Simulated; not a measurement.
# Dielectric response of CaF2 (110) films, part 2 of 2

Wanted: ε of fluorite CaF2 (110) by finite fields on slabs, and the band edges against the vacuum where run.

Plane-wave DFT, PBE, built-in PAW (the session's first sound run).

So far, gap on the k-mesh (eV): step 2 (relaxing the slab, 12 atoms, units 4) 5.74; step 7 (field on, atoms free, 12 atoms, field -0.05 V/Å) 5.70; step 9 (relaxing the slab, 18 atoms, units 6) 5.71; step 10 (single point, 18 atoms, units 6, field 0.1 V/Å) 5.16; step 11 (atoms held, 18 atoms, units 6, field -0.1 V/Å) 5.16.

### 13. Relaxation, 27 atoms, units 9

This step: plane-wave DFT, PBE, built-in PAW.

System of this step: CaF2 (110), 9 units. The cell holds 27 atoms: 9 Ca and 18 F. Its edges and angles: a = 3.861 Å, b = 5.460 Å, c = 33.443 Å, α = 90.0°, β = 90.0°, γ = 90.0°. It derives from CaF2 (fluorite CaF2). Vacuum lies along c.

File input.yaml:

```yaml
crystal:
  lattice:
    - [3.86080303, 0.0, 0.0]
    - [0.0, 5.46, 0.0]
    - [0.0, 0.0, 33.4432121011]
  atoms:
    - { symbol: Ca, position: [0.5, 0.5, 0.2691129062] }
    - { symbol: F, position: [0.0, 0.75, 0.2691129062] }
    - { symbol: F, position: [0.0, 0.25, 0.2691129062] }
    - { symbol: Ca, position: [0.0, 0.0, 0.3268346796] }
    - { symbol: F, position: [0.5, 0.25, 0.3268346796] }
    - { symbol: F, position: [0.5, 0.75, 0.3268346796] }
    - { symbol: Ca, position: [0.5, 0.5, 0.3845564531] }
    - { symbol: F, position: [0.0, 0.75, 0.3845564531] }
[... 15 atom lines left out ...]
    - { symbol: F, position: [0.5, 0.75, 0.6731653204] }
    - { symbol: Ca, position: [0.5, 0.5, 0.7308870938] }
    - { symbol: F, position: [0.0, 0.75, 0.7308870938] }
    - { symbol: F, position: [0.0, 0.25, 0.7308870938] }
kpoints:
  mp_grid: { grid: [8, 6, 1] }
hamiltonian:
  xc: pbe
scf:
  occupations: { method: fixed }
  convergence: { dr2_threshold: 1.0e-09 }
efield:
  axis: 3
  dipole_correction: true
  ramp_position: 0.97
  ramp_width: 0.06
relax:
  f_tol: 0.003
  max_steps: 100
output:
  eigenvalues: true
  dos: { projected: true, e_range: [-7, 7] }
  write_potential: true
  write_density: true
  volumetric_format: npy
checkpoint:
  write: rel9.run
  compress: false
  write_wavefunctions: false
```

Launch:

```sh
$ dft run input.yaml --threads 4 --pin off --max-ram 12288MiB --backend cpu --events-out ev --progress --plain --runs-dir out
```

Wall time 9.5 min (4 threads of Arm Neoverse V1, shared host); peak memory 2.7 GiB.

The steps of the relaxation:

| step | energy less that of the first step (eV) | largest force component (eV/Å) |
| --- | --- | --- |
| 1 | 0.0000 | 1.2025 |
| 2 | -0.1903 | 0.5583 |
| 3 | -0.3273 | 0.1354 |
| 4 | -0.3326 | 0.1214 |
| 5 | -0.3358 | 0.0477 |
| 6 | -0.3363 | 0.0039 |
| 7 | -0.3363 | 0.0001 |

The run keeps the 4 symmetry operations that it works with, so distortions that break them were not tested.

The atoms that moved most (Å):

| atom | dx | dy | dz | length |
| --- | --- | --- | --- | --- |
| Ca4 | 0.000 | 0.000 | -0.192 | 0.192 |
| Ca22 | 0.000 | 0.000 | 0.192 | 0.192 |
| F26 | 0.000 | -0.061 | 0.143 | 0.156 |
| F27 | 0.000 | 0.061 | 0.143 | 0.156 |
| F3 | 0.000 | 0.061 | -0.143 | 0.156 |
| F2 | 0.000 | -0.061 | -0.143 | 0.156 |
| F23 | 0.000 | -0.001 | 0.082 | 0.082 |
| F24 | 0.000 | 0.001 | 0.082 | 0.082 |

Running mean over 1.93 Å of the planar mean; the ramp of the sawtooth is left out. The electron's electrostatic potential energy less the highest filled level by z:

| z (Å) | electron's electrostatic potential energy less the highest filled level (eV) |
| --- | --- |
| 4 | 6.72 |
| 5 | 6.72 |
| 6 | 6.71 |
| 7 | 6.58 |
| 8 | 3.18 |
| 9 | -0.476 |
| 10 | -1.45 |
| 11 | -0.788 |
| 12 | -0.199 |
| 13 | -0.636 |
| 14 | -0.673 |
| 15 | -0.698 |
| 16 | -0.511 |
| 17 | -0.627 |
| 18 | -0.542 |
| 19 | -0.755 |
| 20 | -0.642 |
| 21 | -0.424 |
| 22 | -0.364 |
| 23 | -1.28 |
| 24 | -1.09 |
| 25 | 0.842 |
| 26 | 5.98 |
| 27 | 6.70 |
| 28 | 6.72 |
| 29 | 6.72 |
| 30 | 6.72 |

The relaxation took 7 steps and lowered the energy by 0.34 eV; the largest force on the free atoms ends at 7.3e-5 eV/Å.

The gap is 5.71 eV, with the valence edge 6.72 eV and the conduction edge 1.01 eV under the upper vacuum level.

### 14. Atoms held, 27 atoms, units 9, field 0.1 V/Å

File input.yaml:

```yaml
crystal:
  lattice:
    - [3.86080303, 0.0, 0.0]
    - [0.0, 5.46, 0.0]
    - [0.0, 0.0, 33.4432121011]
  atoms:
    - { symbol: Ca, position: [0.5, 0.5, 0.2703004329] }
    - { symbol: F, position: [0.0, 0.7387946504, 0.2648326144] }
    - { symbol: F, position: [0.0, 0.2612053496, 0.2648326144] }
    - { symbol: Ca, position: [0.0, 0.0, 0.3210918602] }
    - { symbol: F, position: [0.5, 0.249881257, 0.3243873961] }
    - { symbol: F, position: [0.5, 0.750118743, 0.3243873961] }
    - { symbol: Ca, position: [0.5, 0.5, 0.3835053564] }
    - { symbol: F, position: [0.0, 0.7509397877, 0.3822724057] }
[... 15 atom lines left out ...]
    - { symbol: F, position: [0.5, 0.7501187455, 0.675612606] }
    - { symbol: Ca, position: [0.5, 0.5, 0.7296995666] }
    - { symbol: F, position: [0.0, 0.738794649, 0.7351673858] }
    - { symbol: F, position: [0.0, 0.261205351, 0.7351673858] }
kpoints:
  mp_grid: { grid: [8, 6, 1] }
hamiltonian:
  xc: pbe
scf:
  occupations: { method: fixed }
  convergence: { dr2_threshold: 1.0e-10 }
efield:
  axis: 3
  dipole_correction: true
  ramp_position: 0.97
  ramp_width: 0.06
  amplitude: 0.1
output:
  write_potential: true
  write_density: true
  volumetric_format: npy
```

It took 1.9 min on 4 threads; peak memory 3.1 GiB.

The dipole is 0.118 e·Å, and the gap on the mesh 4.885 eV.

### 15. Atoms held, 27 atoms, units 9, field -0.1 V/Å

Changes to input.yaml since step 14:

```diff
@@ -45,3 +45,3 @@
   ramp_width: 0.06
-  amplitude: 0.1
+  amplitude: -0.1
 output:
```

The job ended after 1.9 min (4 threads; peak memory 3.1 GiB).

The dipole is -0.118 e·Å, and the gap on the mesh 4.885 eV.

### 16. Response with the atoms held, 27 atoms, units 9

This step: plane-wave DFT, PBE, built-in PAW; response to a field along the normal, atoms held.

Local field over the applied field, running mean. From the potentials at -0.1 and 0.1 V/Å; running mean over 1.93 Å, taken twice. Table of local field over applied field by z:

| z (Å) | local field over applied field |
| --- | --- |
| 4.0 | 1.000 |
| 4.5 | 0.999 |
| 5.0 | 0.998 |
| 5.5 | 0.994 |
| 6.0 | 0.982 |
| 6.5 | 0.952 |
| 7.0 | 0.888 |
| 7.5 | 0.786 |
| 8.0 | 0.663 |
| 8.5 | 0.548 |
| 9.0 | 0.466 |
| 9.5 | 0.426 |
| 10.0 | 0.419 |
| 10.5 | 0.426 |
| 11.0 | 0.437 |
| 11.5 | 0.444 |
| 12.0 | 0.446 |
| 12.5 | 0.444 |
| 13.0 | 0.440 |
| 13.5 | 0.438 |
| 14.0 | 0.439 |
| 14.5 | 0.439 |
| 15.0 | 0.440 |
| 15.5 | 0.441 |
| 16.0 | 0.441 |
| 16.5 | 0.441 |
| 17.0 | 0.441 |
| 17.5 | 0.441 |
| 18.0 | 0.441 |
| 18.5 | 0.440 |
| 19.0 | 0.439 |
| 19.5 | 0.438 |
| 20.0 | 0.439 |
| 20.5 | 0.441 |
| 21.0 | 0.444 |
| 21.5 | 0.446 |
| 22.0 | 0.444 |
| 22.5 | 0.436 |
| 23.0 | 0.424 |
| 23.5 | 0.419 |
| 24.0 | 0.429 |
| 24.5 | 0.473 |
| 25.0 | 0.560 |
| 25.5 | 0.677 |
| 26.0 | 0.800 |
| 26.5 | 0.897 |
| 27.0 | 0.957 |
| 27.5 | 0.985 |
| 28.0 | 0.995 |
| 28.5 | 0.998 |
| 29.0 | 1.000 |

The induced dipole is that of a conductor 10.13 Å thick.

### 17. Field on, atoms free, 27 atoms, units 9, field 0.05 V/Å

This step: plane-wave DFT, PBE, built-in PAW.

The same pair of relaxations in the field for this thickness.

Changes to input.yaml since step 15:

```diff
@@ -45,3 +45,6 @@
   ramp_width: 0.06
-  amplitude: -0.1
+  amplitude: 0.05
+relax:
+  f_tol: 0.0006
+  max_steps: 70
 output:
```

Elapsed: 4.4 min, on 4 threads; peak memory 2.5 GiB; 17 min of CPU time.

Hardly anything moved in the relaxation; the energy changed by under 0.2 meV an atom.

The relaxation took 5 steps and lowered the energy by 8.9e-4 eV; the largest force on the free atoms ends at 3.4e-4 eV/Å.

The dipole is 0.0946 e·Å, and the gap on the mesh 5.584 eV.

### 18. Relaxing in the field, 27 atoms, units 9, field -0.05 V/Å

Changes to input.yaml since step 17:

```diff
@@ -45,3 +45,3 @@
   ramp_width: 0.06
-  amplitude: 0.05
+  amplitude: -0.05
 relax:
```

The job ended after 4.4 min (4 threads; peak memory 2.5 GiB).

Hardly anything moved in the relaxation; the energy changed by under 0.2 meV an atom.

The relaxation took 5 steps and lowered the energy by 8.9e-4 eV; the largest force on the free atoms ends at 3.4e-4 eV/Å.

The dipole is -0.0946 e·Å, and the gap on the mesh 5.584 eV.

### 19. Response with the atoms relaxed, 27 atoms, units 9

This step: plane-wave DFT, PBE, built-in PAW; response to a field along the normal, atoms relaxed.

This step gave:

- equivalent conductor thickness p/(ε₀AE): 16.24 Å
- inner field over outer field: 0.1158
- local ε in the middle: 8.635

Local field over the applied field, running mean. From the potentials at -0.05 and 0.05 V/Å; running mean over 1.93 Å, taken twice. The local field over applied field by z:

| z (Å) | local field over applied field |
| --- | --- |
| 4 | 1.000 |
| 5 | 0.998 |
| 6 | 0.980 |
| 7 | 0.823 |
| 8 | 0.452 |
| 9 | 0.117 |
| 10 | 0.00631 |
| 11 | 0.0964 |
| 12 | 0.162 |
| 13 | 0.113 |
| 14 | 0.0956 |
| 15 | 0.114 |
| 16 | 0.115 |
| 17 | 0.116 |
| 18 | 0.123 |
| 19 | 0.0977 |
| 20 | 0.0837 |
| 21 | 0.155 |
| 22 | 0.182 |
| 23 | 0.0103 |
| 24 | -0.0173 |
| 25 | 0.307 |
| 26 | 0.704 |
| 27 | 0.931 |
| 28 | 0.995 |
| 29 | 1.000 |

The induced dipole is that of a conductor 16.24 Å thick.

### 20. Electronic ε from the series

This step: plane-wave DFT, PBE, built-in PAW; permittivity from the thickness series, atoms held.

Each added layer adds t(1 − 1/ε) to the dipole term, so the slope against thickness gives ε without a choice of where the film ends.

Numbers from this step:

```yaml
slope: 0.5611
intercept_of_the_fit: 1.306 Å
eps_of_the_interior: 2.279
```

Equivalent conductor thickness against distance between the outer atoms:

| distance between the outer atoms (Å) | equivalent conductor thickness (Å) |
| --- | --- |
| 5.92 | 4.62 |
| 9.84 | 6.83 |
| 15.73 | 10.1 |

By hand, from the thinnest and the thickest film: slope = (10.131 − 4.625) / (15.730 − 5.918) = 0.561, so ε = 1/(1 − 0.561) = 2.28.

### 21. Static ε from the series

This step: plane-wave DFT, PBE, built-in PAW; permittivity from the thickness series, atoms relaxed.

The same fit for the relaxed films. The nearer its slope lies to 1, the more ε hangs on small errors.

Numbers from this step:

```yaml
slope: 0.8987
intercept_of_the_fit: 2.106 Å
eps_of_the_interior: 9.872
```

Table of equivalent conductor thickness by distance between the outer atoms:

| distance between the outer atoms (Å) | equivalent conductor thickness (Å) |
| --- | --- |
| 5.92 | 7.42 |
| 15.73 | 16.2 |

By hand, from the thinnest and the thickest film: slope = (16.243 − 7.425) / (15.730 − 5.918) = 0.899, so ε = 1/(1 − 0.899) = 9.87. One nm of such a film has the capacitance of 3.9/9.87 = 0.40 nm of SiO₂ (its equivalent oxide thickness).

### 22. The bulk crystal

This step: plane-wave DFT, PBE, built-in PAW.

System of this step: fluorite CaF2. Symmetry: Fm-3m, No. 225, cubic system. Conventional cell: a = 5.460 Å, b = 5.460 Å, c = 5.460 Å, α = 90.00°, β = 90.00°, γ = 90.00°. Nearest to Ca lie 8 F at 2.36 Å. Nearest to F lie 4 Ca at 2.36 Å. Farther neighbours and most contacts between anions are not listed.

Band edges are better read in the bulk than in a thin slab, where confinement and surface states shift them. The bulk run gives them against its mean potential.

File input.yaml:

```yaml
crystal:
  lattice:
    - [0.0, 2.73, 2.73]
    - [2.73, 0.0, 2.73]
    - [2.73, 2.73, 0.0]
  atoms:
    - { symbol: Ca, position: [0.0, 0.0, 0.0] }
    - { symbol: F, position: [0.25, 0.25, 0.25] }
    - { symbol: F, position: [0.75, 0.75, 0.75] }
kpoints:
  mp_grid: { grid: [10, 10, 10] }
  band_path: { path: [VBM, CBM], npoints: 1 }
hamiltonian:
  xc: pbe
scf:
  occupations: { method: fixed }
  convergence: { dr2_threshold: 1.0e-09 }
output:
  eigenvalues: true
checkpoint:
  write: bulk.run
  compress: false
  write_wavefunctions: false
```

Elapsed: 1.1 s, on 4 threads; peak memory 0.29 GiB; 3.3 s of CPU time.

Numbers from this step:

```
gap on the k-mesh                  : 7.308 eV
gap along the path                 : 7.308 eV
smallest direct gap along the path : 7.562 eV
gap, the smaller of path and mesh  : 7.308 eV
```

The gap is 7.31 eV.

### 23. Band edges against the vacuum, levels PBE

This step: plane-wave DFT, PBE, built-in PAW; band edges against the vacuum, bulk levels by PBE.

System of this step: CaF2 (110), 9 units. The cell holds 27 atoms: 9 Ca and 18 F. Cell: a = 3.861 Å, b = 5.460 Å, c = 33.443 Å, α = 90.0°, β = 90.0°, γ = 90.0°. It derives from CaF2 (fluorite CaF2). Vacuum lies along c.

The averaged potential in the middle of the thickest slab ties the bulk's levels to the vacuum level.

File align.yaml:

```yaml
surface:
  bulk: { run: bulk.run }
  slab: { run: rel9.run, axis: 3 }
  face: plus
  period: 1.9304
```

Launch:

```sh
$ dft align-bands align.yaml -- --threads 4 --pin off
```

Run time: 0.08 s. Hardware: 4 threads.

Numbers from this step:

| Property | Result |
| --- | --- |
| ionisation energy | 7.149 eV |
| electron affinity | -0.1591 eV |
| slab level shift | 0.4281 eV |

Check by hand: ionisation energy less affinity, 7.15 − (-0.16) = 7.31 eV, is the bulk gap at this level.

The program warns that the averaged potential varies by 0.16 eV in the slab's middle, which these edges carry as an error.

### 24. The bulk with HSE06

This step: plane-wave DFT, HSE06, built-in PAW.

System of this step: fluorite CaF2. The structure is cubic, space group Fm-3m (No. 225). Conventional cell: a = 5.460 Å, b = 5.460 Å, c = 5.460 Å, α = 90.00°, β = 90.00°, γ = 90.00°. Nearest to Ca lie 8 F at 2.36 Å. Nearest to F lie 4 Ca at 2.36 Å. Farther neighbours and most contacts between anions are not listed.

A hybrid functional removes part of the gap error, and is affordable in the small bulk cell.

input.yaml, the sections that differ from step 22:

```yaml
kpoints:
  mp_grid: { grid: [6, 6, 6] }
hamiltonian:
  xc: hse06
scf:
  occupations: { method: fixed }
  convergence: { dr2_threshold: 1.0e-08 }
checkpoint:
  write: bulk-hse.run
  compress: false
  write_wavefunctions: false
# crystal, output: as in step 22
```

Launch:

```sh
$ dft run input.yaml --threads 4 --pin off --max-ram 12288MiB --backend cpu --events-out ev --progress --plain --runs-dir out
```

Elapsed: 5 s, on 4 threads; peak memory 1 GiB.

Numbers from this step:

- gap on the k-mesh: 9.376 eV

The gap is 9.38 eV.

### 25. Band edges against the vacuum, levels HSE06

This step: plane-wave DFT, PBE, built-in PAW; band edges against the vacuum, bulk levels by HSE06.

System of this step: CaF2 (110), 9 units. The cell holds 27 atoms: 9 Ca and 18 F. Cell: a = 3.861 Å, b = 5.460 Å, c = 33.443 Å, α = 90.0°, β = 90.0°, γ = 90.0°. It derives from CaF2 (fluorite CaF2). Vacuum lies along c.

The same line-up with the hybrid's levels.

File align.yaml:

```yaml
surface:
  bulk: { run: bulk.run, levels_from: { run: bulk-hse.run } }
  slab: { run: rel9.run, axis: 3 }
  face: plus
  period: 1.9304
```

Launch:

```sh
$ dft align-bands align.yaml -- --threads 4 --pin off
```

Elapsed: 0.09 s, on 4 threads.

Numbers from this step:

| Item | Value |
| --- | --- |
| ionisation energy | 8.760 eV |
| electron affinity | -0.6167 eV |

Check by hand: ionisation energy less affinity, 8.76 − (-0.62) = 9.38 eV, is the bulk gap at this level.

The program warns that the averaged potential varies by 0.16 eV in the slab's middle, which these edges carry as an error.

### 26. A changed input: crystal.symmetry = {"detect": false} and basis.xc_grid = 1

This step: plane-wave DFT, PBE, built-in PAW.

System of this step: CaF2 (110), 4 units. The cell holds 12 atoms: 4 Ca and 8 F. Cell: a = 3.861 Å, b = 5.460 Å, c = 23.791 Å, α = 90.0°, β = 90.0°, γ = 90.0°. It derives from CaF2 (fluorite CaF2). Vacuum lies along c.

A run with a changed input: it repeats the earlier run at 0.1 V/Å, 4 units with crystal.symmetry to detect: false and basis.xc_grid to 1.

File input.yaml:

```yaml
crystal:
  lattice:
    - [3.86080303, 0.0, 0.0]
    - [0.0, 5.46, 0.0]
    - [0.0, 0.0, 23.7912045379]
  atoms:
    - { symbol: Ca, position: [0.5, 0.5, 0.3843058243] }
    - { symbol: F, position: [0.0, 0.7386249823, 0.3756253889] }
    - { symbol: F, position: [0.0, 0.2613750177, 0.3756253889] }
    - { symbol: Ca, position: [0.0, 0.0, 0.4534064257] }
    - { symbol: F, position: [0.5, 0.2494236404, 0.459965687] }
    - { symbol: F, position: [0.5, 0.7505763596, 0.459965687] }
    - { symbol: Ca, position: [0.5, 0.5, 0.5465935829] }
    - { symbol: F, position: [0.0, 0.7494236557, 0.5400343025] }
    - { symbol: F, position: [0.0, 0.2505763443, 0.5400343025] }
    - { symbol: Ca, position: [0.0, 0.0, 0.6156941796] }
    - { symbol: F, position: [0.5, 0.2386249728, 0.6243746153] }
    - { symbol: F, position: [0.5, 0.7613750272, 0.6243746153] }
  symmetry: { detect: false }
kpoints:
  mp_grid: { grid: [8, 6, 1] }
hamiltonian:
  xc: pbe
scf:
  occupations: { method: fixed }
  convergence: { dr2_threshold: 1.0e-10 }
efield:
  axis: 3
  dipole_correction: true
  ramp_position: 0.97
  ramp_width: 0.06
  amplitude: 0.1
output:
  write_potential: true
  write_density: true
  volumetric_format: npy
basis:
  xc_grid: 1
```

Launch:

```sh
$ dft run input.yaml --threads 4 --pin off --max-ram 12288MiB --backend cpu --events-out ev --progress --plain --runs-dir out
```

Elapsed: 31 s, on 4 threads; peak memory 1.4 GiB; 2 min of CPU time.

Numbers from this step:

```yaml
gap_on_the_k_mesh: 5.411 eV
dipole_along_the_normal: 0.05388 e·Å
```

| quantity | this run | earlier run | difference |
| --- | --- | --- | --- |
| dipole along the normal (e·Å) | 0.05388 | 0.05388 | -3.6e-9 |
| gap on the k-mesh (eV) | 5.411 | 5.411 | 5.4e-8 |

Nothing in the table moves by 0.01 in its unit (for the dipole 0.5 % and 5e-5 e·Å).

### 27. The same run with other settings

An input spoilt on purpose, to show how the run answers: it repeats the earlier run at 0.1 V/Å, 4 units with kpoints.mp_grid.kspacing to 0.3, and scf.max_iter set to 50.

Changes to input.yaml since step 26:

```diff
@@ -18,5 +18,4 @@
     - { symbol: F, position: [0.5, 0.7613750272, 0.6243746153] }
-  symmetry: { detect: false }
 kpoints:
-  mp_grid: { grid: [8, 6, 1] }
+  mp_grid: { grid: [8, 6, 1], kspacing: 0.3 }
 hamiltonian:
@@ -26,2 +25,3 @@
   convergence: { dr2_threshold: 1.0e-10 }
+  max_iter: 50
 efield:
@@ -36,3 +36 @@
   volumetric_format: npy
-basis:
-  xc_grid: 1
```

Elapsed: 0.05 s, on 4 threads; peak memory 0.068 GiB.

The input was rejected at the start.

The program's message: “Error: invalid value for `kpoints.mp_grid.kspacing`: mutually exclusive with `grid` — set one or the other”

The fault put into the input: a mesh and a spacing both set.

### 28. Outcome

```yaml
electronic_eps_from_the_thickness_series: 2.28
static_eps_from_the_thickness_series: 9.87
local_electronic_eps_middle_of_9_units: 2.27
ionisation_energy_levels_by_pbe: 7.15 eV
electron_affinity_levels_by_pbe: -0.159 eV
ionisation_energy_levels_by_hse06: 8.76 eV
electron_affinity_levels_by_hse06: -0.617 eV
```

What this shows: The films give an electronic ε of 2.28 and a static ε of 9.87. The slope of the series and the field inside the thickest film give 2.28 and 2.27, in agreement. Ions raise ε from 2.28 to 9.87. The static value rests on two thicknesses alone. HSE06 levels deepen the valence edge by 1.61 eV on the same PBE surface dipole. The bulk conduction edge lies above the vacuum level: a negative electron affinity. The alignment warns that the averaged potential still varies by 0.16 eV in the slab's middle, which the band edges carry as an error. The in-plane lattice constants are held at typed bulk values. Semilocal functionals tend to overestimate the electronic ε a little.

Calculation against experiment:

```
                                                                  quantity  measured  PBE, slope of the films
static dielectric constant (real relative permittivity at 29.25 GHz, 15 K)     6.483           9.87 (+52.3 %)
```

Measured values from arxiv:1209.0110 (2012).

Verdict: The static dielectric constant is off by +52.3 %: a clear miss. The grades are ours: good and fair within 10 and 25 % for the static dielectric constant. For static dielectric constant the calculation has a static lattice, without zero-point motion or thermal motion (measured at up to 15 K).

[Logs are printed without paths, hosts, clocks, repeated set-up lines and the standing remarks that a program may print on its own settings, such as how far it seeks lower states.]

[Hosts, paths, dates, database ids (printed as entryN), source tags and the programs' standing remarks are cut or masked in the printed files.]

[Maps of the electrostatic potential energy from the program leave out the sawtooth potential of an applied field or a dipole correction, so their vacuum need not be flat; planar profiles and work functions include it.]
